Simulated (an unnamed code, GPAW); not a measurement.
# BiS (model structure): what the settings do to the optical spectrum

Settings are changed, step by step, from a base run on BiS (model structure). The cell was made here by substitution or stacking, whether or not such a phase is known. The cell is first relaxed with the unnamed code.

Calculated with GPAW 26.7.0; DFT, PBE, plane-wave PAW (GPAW data sets), scalar-relativistic, RPA, optical limit.

**1. Set-up**

The cell holds 4 atoms: 2 Bi and 2 S. Its edges and angles: a = 4.041 Å, b = 4.041 Å, c = 30.243 Å, α = 90.0°, β = 90.0°, γ = 87.2°. All Se replaced by S in a single layer of BiSe. Vacuum lies along c. The height across the vacuum is the one that the program set for its solve, not the one typed.

**2. Relaxation**

The structure was built or cut out here, so it is relaxed before any spectrum is computed.

This step: DFT, PBE, plane-wave PAW, default files, scalar-relativistic, relaxation (unnamed code).

Contents of input.yaml:

```yaml
crystal:
  lattice:
    - [4.04101305, 0.0, 0.0]
    - [0.20037739, 4.03604204, 0.0]
    - [0.0, 0.0, 19.3923721]
  atoms:
    - { symbol: Bi, position: [0.0, 0.0, 0.58306069] }
    - { symbol: Bi, position: [0.44455791, 0.44455791, 0.41693931] }
    - { symbol: S, position: [0.96915538, 0.96915538, 0.44557899] }
    - { symbol: S, position: [0.47540253, 0.47540253, 0.55442101] }
  periodic: [true, true, false]
kpoints:
  mp_grid: { grid: [6, 6, 1] }
scf:
  occupations: { method: fermi_dirac, width: 0.05 }
hamiltonian:
  xc: pbe
output:
  forces: true
  stress: true
relax:
  f_tol: 0.02
  max_steps: 50
  cell: {}
```

On the command line:

```
$ dft run input.yaml --threads 1 --pin off --max-ram 4096MiB --backend cpu --events-out ev --progress --plain --runs-dir out
```

Numbers of over 12 decimals in the logs are rounded to 6 here.

The log of the run:

```text
[...]
cell:  # Å, volume = 489.9888 Å³
    - [4.024555, -0.076240, 0]
    - [0.123416, 4.023384, 0]
    - [0, 0, 30.242975]
  atoms:
    - { symbol: Bi, position: [-0.012750, -0.012750, 0.376442] }
    - { symbol: Bi, position: [0.457308, 0.457308, 0.264777] }
    - { symbol: S, position: [0.991080, 0.991080, 0.279437] }
    - { symbol: S, position: [0.453478, 0.453478, 0.361783] }
[key lines of the parts left out:]
SCF converged after 6 iterations
Free energy (F): -26597.303075 eV
Fermi energy:    -4.017447 eV
P = ½ c Tr σ = -0.0025 N/m
```

Run time: 67 s. Hardware: 1 thread of Arm Neoverse V2, shared host; peak memory 0.62 GiB.

With the open boundary the program solves in a cell lengthened to 30.2 Å along the normal; volumes below are of that cell.

The steps of the relaxation:

```
step  energy less that of the first step (eV)  largest force component (eV/Å)  volume (Å³)
   1                                   0.0000                          0.7321       493.25
   2                                  -0.1630                          0.1239       504.02
   3                                  -0.1927                          0.0864       495.43
   4                                  -0.2045                          0.0444       485.34
   5                                  -0.2059                          0.0183       488.08
   6                                  -0.2077                          0.0127       488.55
   7                                  -0.2081                          0.0074       489.99
  8*                                  -0.2079                          0.0073       489.99
```

Relaxation steps marked * repeat the geometry before them on a plane-wave basis chosen anew for their cell, so energy and pressure can jump there.

Forces are held to the 4 operations that the run works with; a distortion that breaks them can't arise in this run.

```
cell as run  before  after  change
      a (Å)   4.041  4.025  -0.4 %
      b (Å)   4.041  4.025  -0.4 %
      γ (°)   87.16  89.33  +2.5 %
```

The atoms that moved most (Å, along periodic axes as changes of fractional coordinates times the final cell, across vacuum about the mean position):

```
atom      dx      dy      dz  length
  S3   0.091   0.087  -0.190   0.228
  S4  -0.091  -0.087   0.190   0.228
 Bi1  -0.053  -0.050   0.078   0.107
 Bi2   0.053   0.050  -0.078   0.107
```

Final coordinates:

```xyz
4
Lattice="4.0246 -0.0762 0.0000 0.1234 4.0234 0.0000 0.0000 0.0000 30.2430" Properties=species:S:1:pos:R:3
Bi   -0.0529   -0.0503   11.3847
Bi    1.8969    1.8051    8.0077
S     4.1110    3.9119    8.4510
S     1.8810    1.7899   10.9414
```

The relaxation ends with a largest force component of 0.0073 eV/Å.

**3. Ground state**

The self-consistent density comes first; it also tells whether there is a gap, which decides the occupations and the need for a Drude term.

This step: DFT, PBE, plane-wave PAW (GPAW data sets), scalar-relativistic, ground state (GPAW 26.7.0).

The cell differs from the one that the last finished run ended in (c 30.243 → 19.392 Å).

Contents of gs.py:

```python
from ase import Atoms
from ase.dft.bandgap import bandgap
from gpaw import GPAW, PW, FermiDirac

atoms = Atoms(['Bi', 'Bi', 'S', 'S'],
              cell=[[4.02455485, -0.07623950, 0.00000000],
                    [0.12341558, 4.02338450, 0.00000000],
                    [0.00000000, 0.00000000, 19.39237210]],
              scaled_positions=[[0.98725036, 0.98725036, 0.58707173],
                                [0.45730755, 0.45730755, 0.41292827],
                                [0.99108000, 0.99108000, 0.43578950],
                                [0.45347791, 0.45347791, 0.56421050]],
              pbc=[True, True, False])
atoms.calc = GPAW(mode=PW(400), xc='PBE', kpts={'size': (6, 6, 1), 'gamma': True},
                  occupations=FermiDirac(0.05), maxiter=150, txt='gs.txt')
print('energy (eV)', atoms.get_potential_energy())
print('Fermi level (eV)', atoms.calc.get_fermi_level())
print('valence electrons', atoms.calc.get_number_of_electrons())
print('gap (eV)', bandgap(atoms.calc, output=None)[0])
print('direct gap (eV)', bandgap(atoms.calc, direct=True, output=None)[0])
atoms.calc.write('gs.gpw')
```

On the command line:

```
$ OMP_NUM_THREADS=1 python gs.py
```

The log of the run:

```text
__  _  _
 | _ |_)|_||  |
 |__||  | ||/\| - 26.7.0

Versions:
  Python: 3.12.14
  ASE:    3.29.0
  Numpy:  2.5.5
  Scipy:  1.18.1
  Libxc:  7.0.0

Input parameters:
  mode=PW(ecut=400.0),
  kpts=MonkhorstPack(size=(6, 6, 1), gamma=True),
  maxiter=150,
  occupations=Occupations(name='fermi-dirac', width=0.05, fixmagmom=False),
  xc=XC(name='PBE')

Diagonalizing LCAO Hamiltonian
Converting LCAO to pw mode

[...]
|          0 |       -24.096 |     2.000 |
|        ... |               |           |
|         13 |        -9.001 |     2.000 |
|         14 |        -5.429 |     2.000 |
[...]
|         24 |         3.049 |     0.000 |
|         25 |         3.318 |     0.000 |

No gap
No difference between direct/indirect transitions
vacuum-level: 3.669  # V

--- standard output ---
energy (eV) -17.500888
Fermi level (eV) -0.358250
valence electrons 42.0
gap (eV) 0.0
direct gap (eV) 0.0
[key lines of the parts left out:]
Converged in 11 steps
Free energy:     -17.505849
dipole moment: (27.775309, 26.430558, 0.000008)  # |e|*Ang
```

Numbers from this step:

| Property | Result |
| --- | --- |
| energy | -17.50 eV |
| Fermi energy | -0.3582 eV |
| electrons | 42 |

There are states at the Fermi level within the smearing, so the occupations stay smeared and the carriers get a Drude term.

**4. Bands for the response**

The response needs many more empty bands than the density does.

This step: DFT, PBE, plane-wave PAW (GPAW data sets), scalar-relativistic, bands at fixed density (GPAW 26.7.0).

Contents of nscf.py:

```python
from ase.dft.bandgap import bandgap
from gpaw import GPAW, FermiDirac

calc = GPAW('gs.gpw').fixed_density(kpts={'size': (17, 17, 1), 'gamma': True}, nbands=47, convergence={'bands': 41},
                                    occupations=FermiDirac(0.05), txt='nscf.txt')
print('gap (eV)', bandgap(calc, output=None)[0])
print('direct gap (eV)', bandgap(calc, direct=True, output=None)[0])
calc.write('full.gpw', mode='all')
```

On the command line:

```
$ OMP_NUM_THREADS=1 python nscf.py
```

The log of the run:

```text
Diagonalizing LCAO Hamiltonian
Converting LCAO to pw mode
convergence criteria:
- Maximum integral of absolute [eigenst]ate change: 4e-08 eV^2 / valence electron
maximum number of iterations: 150

SCF iterations
|iter     |      energy | eigst |  dens |
|iter:   1||             | +2.80 |       |
|iter:   2||             | +1.38 |       |
|iter:   3||             | +0.39 |       |
[...]
|iter:  12||             | -6.63 |       |
|iter:  13||             | -7.21 |       |
|iter:  14||             | -7.60c|       |
SCF steps: 14
  __  _  _
 | _ |_)|_||  |
 |__||  | ||/\| - 26.7.0

Versions:
  Python: 3.12.14
  ASE:    3.29.0
  Numpy:  2.5.5
  Scipy:  1.18.1
  Libxc:  7.0.0

Input parameters:
  mode=PW(ecut=400.0),
  convergence={'bands': 41},
  gpts=array([20, 20, 90]),
  kpts=MonkhorstPack(size=(17, 17, 1), gamma=True),
  maxiter=150,
  nbands=47,
  occupations=Occupations(name='fermi-dirac', width=0.05, fixmagmom=False),
  parallel={},
  xc=XC(name='PBE')

--- standard output ---
gap (eV) 0.0
direct gap (eV) 0.0
```

**5. Dielectric function, RPA**

Transitions between filled and empty bands, summed over the zone, give the optical response, so mesh, band count and broadening shape it.

The induced potential is part of this response.

This step: DFT, PBE, plane-wave PAW (GPAW data sets), scalar-relativistic, RPA, optical limit (GPAW 26.7.0).

Contents of df.py:

```python
from gpaw.response.df import DielectricFunction

df = DielectricFunction('full.gpw', frequencies={'type': 'nonlinear', 'domega0': 0.03, 'omega2': 8},
                        ecut=50,
                        eta=0.2,
                        nbands=41,
                        truncation='2D',
                        rate=0.03,
                        txt='df.txt')
for direction in ['x', 'y', 'z']:
    df.get_polarizability(xc='RPA', direction=direction, filename=f'df_{direction}.csv')
```

On the command line:

```
$ OMP_NUM_THREADS=1 python df.py
```

The log of the run:

```text
Using integrator: PointIntegrator
NonLinearFrequencyDescriptor(from 0.000 to 33.871 eV, 411 points)
Nonperiodic BCs:  [False False  True]
Using integrator: PointIntegrator
NonLinearFrequencyDescriptor(from 0.000 to 33.871 eV, 411 points)
Nonperiodic BCs:  [False False  True]
Using integrator: PointIntegrator

Calculating chi0 body with:
    Ground state adapter containing:
    Number of spins: 1
    Number of kpoints: 289
    Number of irreducible kpoints: 145
    Number of completely occupied states: 20
    Number of partially occupied states: 24

[...]
Integral kind: spectral function wings

Calculating drude chi0 with:
    Number of frequency points:411
    Plasma frequency decay rate: 0.03 eV

    Ground state adapter containing:
    Number of spins: 1
    Number of kpoints: 289
    Number of irreducible kpoints: 145
    Number of completely occupied states: 20
    Number of partially occupied states: 24

Symmetries of q_c:
    Direct symmetries (Uq -> q): 1
    Indirect symmetries (TUq -> q): 1
In total 2 allowed symmetries.

145 groups of equivalent kpoints. 49.826990% reduction.

Integral kind: intraband
Plasma frequency:
[[2.43+0.j   0.  +0.26j 0.  +0.03j]
 [0.  +0.26j 2.43-0.j   0.  +0.03j]
 [0.  +0.03j 0.  +0.03j 0.  -0.j  ]]
```

Numbers from this step:

| Property | Result |
| --- | --- |
| strongest absorbance peak | 3.078 eV |
| peak absorbance | 16.03 % |

The absorbance of the free sheet, E ∥ x or y by photon energy; read off at these points:

```
photon energy (eV)  absorbance of the free sheet, E ∥ x or y (%)
              0.40                                          6.65
              0.60                                          8.48
              0.80                                          10.1
              1.00                                          11.3
              1.20                                          10.0
              1.40                                          8.28
              1.60                                          7.17
              1.80                                          6.01
              2.00                                          5.78
              2.20                                          7.41
              2.40                                          10.3
              2.60                                          12.9
              2.80                                          14.2
              3.00                                          15.8
              3.10                                          16.0
              3.20                                          15.7
              3.40                                          14.5
              3.60                                          13.4
              3.80                                          12.1
              4.00                                          11.0
              4.20                                          10.1
              4.40                                          9.18
              4.60                                          8.06
              4.80                                          7.34
              5.00                                          7.46
              5.20                                          7.47
              5.40                                          6.92
              5.60                                          6.92
              5.80                                          7.66
              6.00                                          8.25
              6.20                                          7.73
              6.40                                          7.04
              6.60                                          6.62
              6.80                                          6.24
              7.00                                          5.79
```

The most distinct maxima of the absorbance of the free sheet, E ∥ x or y lie at 1.01, 3.10 and 6.02 eV, the highest at 3.10 eV.

**6. Local-field cutoff, 100 eV**

Local fields come from the short-wavelength part of the response; the cutoff sets how many plane waves describe it.

Contents of df.py:

```python
from gpaw.response.df import DielectricFunction

df = DielectricFunction('full.gpw', frequencies={'type': 'nonlinear', 'domega0': 0.03, 'omega2': 8},
                        ecut=100,
                        eta=0.2,
                        nbands=41,
                        truncation='2D',
                        rate=0.03,
                        txt='df.txt')
for direction in ['z']:
    df.get_polarizability(xc='RPA', direction=direction, filename=f'df_{direction}.csv')
```

On the command line:

```
$ OMP_NUM_THREADS=1 python df.py
```

The log of the run:

```text
Using integrator: PointIntegrator
NonLinearFrequencyDescriptor(from 0.000 to 33.871 eV, 411 points)
Nonperiodic BCs:  [False False  True]
Using integrator: PointIntegrator
NonLinearFrequencyDescriptor(from 0.000 to 33.871 eV, 411 points)
Nonperiodic BCs:  [False False  True]
Using integrator: PointIntegrator

Calculating chi0 body with:
    Ground state adapter containing:
    Number of spins: 1
    Number of kpoints: 289
    Number of irreducible kpoints: 145
    Number of completely occupied states: 20
    Number of partially occupied states: 24

[...]
Integral kind: spectral function wings

Calculating drude chi0 with:
    Number of frequency points:411
    Plasma frequency decay rate: 0.03 eV

    Ground state adapter containing:
    Number of spins: 1
    Number of kpoints: 289
    Number of irreducible kpoints: 145
    Number of completely occupied states: 20
    Number of partially occupied states: 24

Symmetries of q_c:
    Direct symmetries (Uq -> q): 1
    Indirect symmetries (TUq -> q): 1
In total 2 allowed symmetries.

145 groups of equivalent kpoints. 49.826990% reduction.

Integral kind: intraband
Plasma frequency:
[[2.43+0.j   0.  +0.26j 0.  +0.03j]
 [0.  +0.26j 2.43-0.j   0.  +0.03j]
 [0.  +0.03j 0.  +0.03j 0.  -0.j  ]]
```

The runs together. The Im polarisability per area by photon energy; read off at these points:

```
photon energy (eV)  base run (Å)  local-field cutoff, 100 eV (Å)
              0.40       0.00198                         0.00196
              0.60       0.00330                         0.00326
              0.80       0.00426                         0.00421
              1.00       0.00570                         0.00563
              1.20       0.00754                         0.00743
              1.40       0.00953                         0.00937
              1.60        0.0127                          0.0124
              1.80        0.0176                          0.0172
              2.00        0.0227                          0.0222
              2.20        0.0301                          0.0294
              2.40        0.0405                          0.0395
              2.60        0.0592                          0.0577
              2.80        0.0911                          0.0890
              3.00         0.118                           0.118
              3.10         0.122                           0.123
              3.20         0.115                           0.119
              3.40        0.0844                          0.0897
              3.60        0.0624                          0.0666
              3.80        0.0523                          0.0550
              4.00        0.0535                          0.0555
              4.20        0.0636                          0.0650
              4.40        0.0929                          0.0935
              4.60         0.147                           0.147
              4.80         0.171                           0.171
              5.00         0.150                           0.151
              5.20         0.170                           0.172
              5.40         0.158                           0.160
              5.60         0.157                           0.159
              5.80         0.178                           0.180
              6.00         0.181                           0.182
              6.20         0.188                           0.186
              6.40         0.199                           0.194
              6.60         0.207                           0.201
              6.80         0.228                           0.219
              7.00         0.284                           0.271
```

The Im polarisability per area (base run) has a distinct peak at 3.10 eV. 

(Part 1 of 2 ends here.)

[Machine, clock and banner lines and Python warnings are left out of the logs.]

[Logs are printed without paths, hosts, clocks, repeated set-up lines and the standing remarks that a program may print on its own settings, such as how far it seeks lower states.]

[Hosts, paths, dates, database ids (printed as entryN), source tags and the programs' standing remarks are cut or masked in the printed files.]
